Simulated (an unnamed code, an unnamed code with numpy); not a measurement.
## SiO2: Seebeck coefficient, 900 K against p-type doping, fitted and tested on a withheld row

System: SiO2, 4 Si and 8 O in the cell, space group I4_122. Cell as run: a = 6.896, b = 6.896, c = 6.896 Å, angles 131.6, 131.6, 70.8°, 12 atoms. From the study “Band extrema and thermoelectric coefficients of SiO2”.

Method: DFT PBEsol, scalar-relativistic, plane waves, PAW; PAW set soft_1 (unnamed code). Settings shared by all rows: cutoff 600 eV. At 300 K and 1e18 cm⁻³ the holes give a Lorenz number of 2.31e-8 V²/K², against 1.86e-8 for one parabolic band: non-parabolic or further bands raise it, and so does an edge that the interpolation resolves poorly, so the value is rough. Semilocal functionals usually give gaps that are too small, and light masses that are too light along with them.

Boltzmann transport in rigid bands with a constant relaxation time, without phonon drag. Mean of the diagonal.

Results; the value marked ? is withheld:

```csv
p-type doping (cm⁻³),"Seebeck coefficient, 900 K (μV/K)"
1.000e17,1007.5
1.000e18,809.0
3.000e18,714.4
1.000e19,?
3.000e19,516.1
1.000e20,412.9
3.000e20,319.4
1.000e21,219.0
```

**Question.** What Seebeck coefficient, 900 K should the row at p-type doping = 1.000e19 cm⁻³ hold? Fit a suitable law to the other rows.

**Law.** For a non-degenerate semiconductor the Seebeck coefficient moves by (k/e) ln 10 = 198 μV/K for each decade of carriers, a straight line in log10 n. Only rows with |S| over 200 μV/K (a picked bound, near the onset of degeneracy) and past any maximum of |S| are used. In symbols, S = c0 + c1 log10 n, with Seebeck coefficient, 900 K in μV/K.

**Fit.** Least squares on 7 rows: the means are 19.2044 for log10 n and 571.186 for the value; the sums about the means are Sxx = 12.39 and Sxy = -2446.16. So c1 = Sxy/Sxx = -197.43 and c0 = 571.186 − c1 × 19.2044 = 4362.71.

```csv
p-type doping (cm⁻³),log10 n,computed,fit,computed − fit
1.000e17,17,1007.5,1006.40,1.10
1.000e18,18,809.0,808.97,0.03
3.000e18,18.477,714.4,714.80,-0.40
3.000e19,19.477,516.1,517.37,-1.27
1.000e20,20,412.9,414.11,-1.21
3.000e20,20.477,319.4,319.94,-0.54
1.000e21,21,219.0,216.68,2.32
```

The slope is -197 μV/K a decade, 100 % of the non-degenerate 198.

**Prediction.** At p-type doping = 1.000e19 cm⁻³, log10 n = 19, so the law predicts 611.54 μV/K. The computed value is 610.7 μV/K, 0.84 below the prediction (0.1 % of it). The row lies between fitted rows, so this is an interpolation. The miss is smaller than the rms residual of the fit, 1.20.

Measured cost of this study's runs, whether or not they are used above (unnamed code, PBEsol, SiO2, 12 atoms, cutoff 600 eV), all on 4 threads of Arm Neoverse V2, shared host:

| run | k-mesh | dense mesh | runs | wall time |
| --- | --- | --- | --- | --- |
| SCF | 4×4×4 | – | 1 | 4.6 s |
| cell relaxation | 6×6×6 | – | 2 | 41 to 55 s each |
| SCF, dense-mesh levels and bands, from a saved state | 6×6×6 | 12×12×12 | 1 | 88 s |
| SCF and states at listed k-points, from a saved state | 6×6×6 | – | 1 | 79 s |

Each time is that of one step. Some steps read the files of earlier runs, which need not all be listed here.

[Launcher and loader lines and one remark on files are left out of these logs.]

[Logs are printed without paths, hosts, clocks, repeated set-up lines and the standing remarks that a program may print on its own settings, such as how far it seeks lower states.]

[Hosts, paths, dates, database ids (printed as entryN), source tags and the programs' standing remarks are cut or masked in the printed files.]
